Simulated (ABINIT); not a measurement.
# A GW chain in ABINIT: Diamond (Fd-3m, 2 atoms a cell)

How does a plane-wave GW calculation on Diamond (Fd-3m, 2 atoms a cell) run from the first input to the gap?

Program: ABINIT 10.8.3. Level of theory: LDA and many-body steps on it, plane waves. Results are calculated unless marked as measured.

**What was measured.**

- Gap 5.47 eV: experimental band gap used as input; bulk crystal (quoted in “Enhanced Electron Emission Performance and Air‐Surface Stability in ScO‐Terminated Diamond for Thermionic Energy Converters”, 2024, pmc:11600692).

- Gap 5.5 eV: band gap, experimental literature value; bulk crystal (quoted in “Fermi level pinning by defects can explain the large reported carbon 1s binding energy variations in diamond”, 2019, arxiv:1902.02958).

## 1. Set-up

It takes space group Fd-3m (No. 227, cubic). Conventional cell: a = 3.567 Å, b = 3.567 Å, c = 3.567 Å, α = 90.00°, β = 90.00°, γ = 90.00°. C has 4 C at 1.54 Å nearest.

The cell and positions come from the Crystallography Open Database and are kept as given unless a step says otherwise.

## 2. Ground state

This step: ABINIT 10.8.3; DFT, LDA, plane waves, norm-conserving pseudopotentials.

The ground-state density comes first.

Input file run.abi:

```
acell 3*1.0 Angstrom
rprim 
  -0.000000000000 1.783370000000 1.783370000000
  1.783370000000 -0.000000000000 1.783370000000
  1.783370000000 1.783370000000 0.000000000000
ntypat 1
znucl 6
natom 2
typat 1 1
xred 
  0.000000000000 0.000000000000 -0.000000000000
  0.250000000000 0.250000000000 0.250000000000
pp_dirpath "pseudos"
pseudos "C.upf"
ecut 37
ngkpt 10 10 10
nshiftk 1
shiftk 0 0 0
kptopt 1
chksymbreak 0
nband 9
occopt 1
tolvrs 1e-10
nstep 60
prtwf 0
optforces 0
optstress 0
indata_prefix "in"
outdata_prefix "out"
tmpdata_prefix "tmp"
```

On the command line:

```console
$ OMP_NUM_THREADS=1 mpirun -n 8 abinit run.abi > log
```

Numbers of over 12 decimals in the logs are rounded to 6 here.

Log:

```text
.Version 10.8.3 of ABINIT. v10.8.2 released Aug 2026.

 Symmetries : space group Fd -3 m (#227); Bravais cF (face-center cubic)
================================================================================
 Values of the parameters that define the memory need of the present run
     intxc =       0    ionmov =       0      iscf =       7    lmnmax =       4
     lnmax =       4     mgfft =      30  mpssoang =       2    mqgrid =    3001
     natom =       2  nloc_mem =       1    nspden =       1   nspinor =       1
    nsppol =       1      nsym =      48    n1xccc =    2501    ntypat =       1
    occopt =       1   xclevel =       1
-    mband =           9        mffmem =           1         mkmem =           6
       mpw =         845          nfft =       27000          nkpt =          47
================================================================================
  Rough estimation (10% accuracy) of disk space for files :
================================================================================

--------------------------------------------------------------------------------
------------- Echo of variables that govern the present computation ------------
--------------------------------------------------------------------------------
 -outvars: echo values of preprocessed input variables --------
            acell      1.8897261259E+00  1.8897261259E+00  1.8897261259E+00 Bohr

      chksymbreak           0
             ecut      3.70000000E+01 Hartree
-          fftalg         312

              ixc       -1012
              kpt      0.00000000E+00  0.00000000E+00  0.00000000E+00
                       1.00000000E-01  0.00000000E+00  0.00000000E+00
                       2.00000000E-01  0.00000000E+00  0.00000000E+00
                       3.00000000E-01  0.00000000E+00  0.00000000E+00
                       4.00000000E-01  0.00000000E+00  0.00000000E+00
                       5.00000000E-01  0.00000000E+00  0.00000000E+00
                       1.00000000E-01  1.00000000E-01  0.00000000E+00
                       2.00000000E-01  1.00000000E-01  0.00000000E+00
                       3.00000000E-01  1.00000000E-01  0.00000000E+00
   [... 36 further rows ...]
                      -3.00000000E-01  4.00000000E-01  2.00000000E-01
                      -3.00000000E-01  5.00000000E-01  2.00000000E-01
         kptrlatt       10    0    0      0   10    0      0    0   10
          kptrlen      4.76601409E+01
P           mkmem           6
            natom           2
            nband           9
            ngfft          30      30      30
             nkpt          47
            nstep          60
             nsym          48
           ntypat           1
              occ      2.000000  2.000000  2.000000  2.000000  0.000000  0.000000
[...]
optforces           0
        optstress           0
            prtwf           0
            rprim     -0.0000000000E+00  1.7833700000E+00  1.7833700000E+00
[...]
spgroup         227

           tolvrs      1.00000000E-10

             xred      0.0000000000E+00  0.0000000000E+00  0.0000000000E+00
[...]
znucl        6.00000

================================================================================

 chkinp: Checking input parameters for consistency.

================================================================================
== DATASET  1 ==================================================================
-   mpi_nproc: 8, omp_nthreads: 1 (-1 if OMP is not activated)

--- !DatasetInfo
iteration_state: {dtset: 1, }
dimensions: {natom: 2, nkpt: 47, mband: 9, nsppol: 1, nspinor: 1, nspden: 1, mpw: 845, }
cutoff_energies: {ecut:  37.0, pawecutdg:  -1.0, }
electrons: {nelect:   8.00000000E+00, charge:   0.00000000E+00, occopt:   1.00000000E+00, tsmear:   1.00000000E-02, }

 Real(R)+Recip(G) space primitive vectors, cartesian coordinates (Bohr,Bohr^-1):
 R(1)=  0.0000000  3.3700809  3.3700809  G(1)= -0.1483644  0.1483644  0.1483644
 R(2)=  3.3700809  0.0000000  3.3700809  G(2)=  0.1483644 -0.1483644  0.1483644
 R(3)=  3.3700809  3.3700809  0.0000000  G(3)=  0.1483644  0.1483644 -0.1483644
 Unit cell volume ucvol=  7.6551017E+01 bohr^3
 Angles (23,13,12)=  6.00000000E+01  6.00000000E+01  6.00000000E+01 degrees

 getcut: wavevector=  0.0000  0.0000  0.0000  ngfft=  30  30  30
         ecut(hartree)=     37.000   => boxcut(ratio)=   2.30135

 getcut : COMMENT -
  Note that boxcut > 2.2 ; recall that boxcut=Gcut(box)/Gcut(sphere) = 2
  is sufficient for exact treatment of convolution.
  Such a large boxcut is a waste : you could raise ecut
  e.g. ecut=   48.989798 Hartrees makes boxcut=2

--- Pseudopotential description ------------------------------------------------
- C Generated using ONCVPSP code by D. R. Hamann
-  6.00000   4.00000  180309                  znucl, zion, pspdat
12 -1012 1 -1 1234                            pspcod,pspxc,lmax,lloc,mmax
     nproj     2     2
  pspatm : epsatm=    4.35103003
         --- l  ekb(1:nproj) -->
[...]
1   -4.185684   -0.892924
 pspatm: atomic psp has been read  and splines computed

   6.96164805E+01                                ecore*ucvol(ha*bohr**3)
--------------------------------------------------------------------------------

_setup2: Arith. and geom. avg. npw (full set) are     822.485     822.457

================================================================================

--- !BeginCycle
iteration_state: {dtset: 1, }
solver: {iscf: 7, nstep: 60, nline: 4, wfoptalg: 0, }
tolerances: {tolvrs: 1.00E-10, }

     iter   Etot(hartree)      deltaE(h)  residm     vres2
 ETOT  1  -12.045968769782    -1.205E+01 1.523E-01 7.209E+01
 ETOT  2  -12.063805947232    -1.784E-02 6.665E-03 2.061E-01
 ETOT  3  -12.063825716639    -1.977E-05 3.224E-03 6.572E-03
 ETOT  4  -12.063826148751    -4.321E-07 1.602E-03 5.775E-06
 ETOT  5  -12.063826149108    -3.574E-10 1.268E-03 5.807E-09
 ETOT  6  -12.063826149108     1.066E-13 1.212E-03 4.572E-11

 At SCF step    6       vres2   =  4.57E-11 < tolvrs=  1.00E-10 =>converged.

--- !ResultsGS
iteration_state: {dtset: 1, }
comment   : Summary of ground state results
lattice_vectors:
- [ -0.0000000,   3.3700809,   3.3700809, ]
- [  3.3700809,  -0.0000000,   3.3700809, ]
- [  3.3700809,   3.3700809,   0.0000000, ]
lattice_lengths: [   4.76601,    4.76601,    4.76601, ]
lattice_angles: [ 60.000,  60.000,  60.000, ] # degrees, (23, 13, 12)
lattice_volume:   7.6551017E+01
convergence: {deltae:  1.066E-13, res2:  4.572E-11, residm:  1.212E-03, diffor:  0.000E+00, }
etotal    :  -1.20638261E+01
entropy   :   0.00000000E+00
fermie    :   3.68790911E-01
cartesian_stress_tensor: null
pressure_GPa: null
xred      :
- [  0.0000E+00,   0.0000E+00,   0.0000E+00,  C]
- [  2.5000E-01,   2.5000E-01,   2.5000E-01,  C]
cartesian_forces: null
force_length_stats: {min: null, max: null, mean: null, }

 Integrated electronic density in atomic spheres:
 ------------------------------------------------
 Atom  Sphere_radius  Integrated_density
    1        2.00000          4.69161343
    2        2.00000          4.65376417
================================================================================

 ----iterations are completed or convergence reached----

 Mean square residual over all n,k,spin=   61.993E-07; max=  12.116E-04
 reduced coordinates (array xred) for    2 atoms
       0.000000000000      0.000000000000      0.000000000000
       0.250000000000      0.250000000000      0.250000000000
 rms dE/dt=  0.0000E+00; max dE/dt=  0.0000E+00; dE/dt below (all hartree)
    1       0.000000000000      0.000000000000      0.000000000000
    2       0.000000000000      0.000000000000      0.000000000000

 cartesian coordinates (angstrom) at end:
    1      0.000000     0.000000     0.000000
    2      0.891685     0.891685     0.891685
 length scales=  1.889726125908  1.889726125908  1.889726125908 bohr
              =  1.000000000000  1.000000000000  1.000000000000 angstroms
 prteigrs : about to open file out_EIG
 Fermi (or HOMO) energy (hartree) =   0.36879   Average Vxc (hartree)=  -0.50413
 Eigenvalues (hartree) for nkpt=  47  k points:
 kpt#   1, nband=  9, wtk=  0.00100, kpt=  0.0000  0.0000  0.0000 (reduced coord)
  -0.41574    0.36879    0.36879    0.36879    0.57315    0.57315    0.57315    0.86555
   1.06680
 prteigrs : prtvol=0 or 1, do not print more k-points.

--- !EnergyTerms
iteration_state     : {dtset: 1, }
comment             : Components of total free energy in Hartree
kinetic             :  8.52275355347911E+00
hartree             :  9.56771026470832E-01
xc                  : -4.33221440732825E+00
Ewald energy        : -1.27873442426994E+01
psp_core            :  9.09412870299240E-01
local_psp           : -4.68051972096022E+00
non_local_psp       : -6.52685228369415E-01
total_energy        : -1.20638261491081E+01
total_energy_eV     : -3.28273432947746E+02
band_energy         :  3.27132636195783E-01

== END DATASET(S) ==============================================================
================================================================================

 -outvars: echo values of variables after computation  --------
           etotal     -1.2063826149E+01
            nband           9
             nkpt          47
          spgroup         227
 [... the other variables as echoed above ...]

 Calculation completed.
```

Elapsed: 3.5 s, on 8 MPI ranks of Arm Neoverse N1, shared host; peak memory 0.45 GiB; 27 s of CPU time.

Numbers from this step:

```yaml
total_energy: -328.2734 eV
gap: 4.179 eV
k_of_the_valence_top: 0, 0, 0
k_of_the_conduction_bottom: 0.4, 0.4, 0
least_direct_gap: 5.561 eV
```

The gap is indirect, with the least direct gap 1.38 eV higher.

[end of part 1 of 3]

[Paths, hosts, dates, memory and timing lines, banners, echoed tables and standing remarks are left out of the program output.]

[Logs are printed without paths, hosts, clocks, repeated set-up lines and the standing remarks that a program may print on its own settings, such as how far it seeks lower states.]

[Runs of the session that timed out or met a known fault of the program may be left out.]

[Hosts, paths, dates, database ids (printed as entryN), source tags and the programs' standing remarks are cut or masked in the printed files.]

[G0W0 gaps are taken among the corrected bands and points alone; a level outside them can change the order at an edge.]

[Where the unnamed code stands beside ABINIT at settings called matched, ABINIT's density can come from a denser mesh and the files from another edition; pairs whose starting gaps differed by over 0.03 eV were left out, so agreement reads better than it is.]
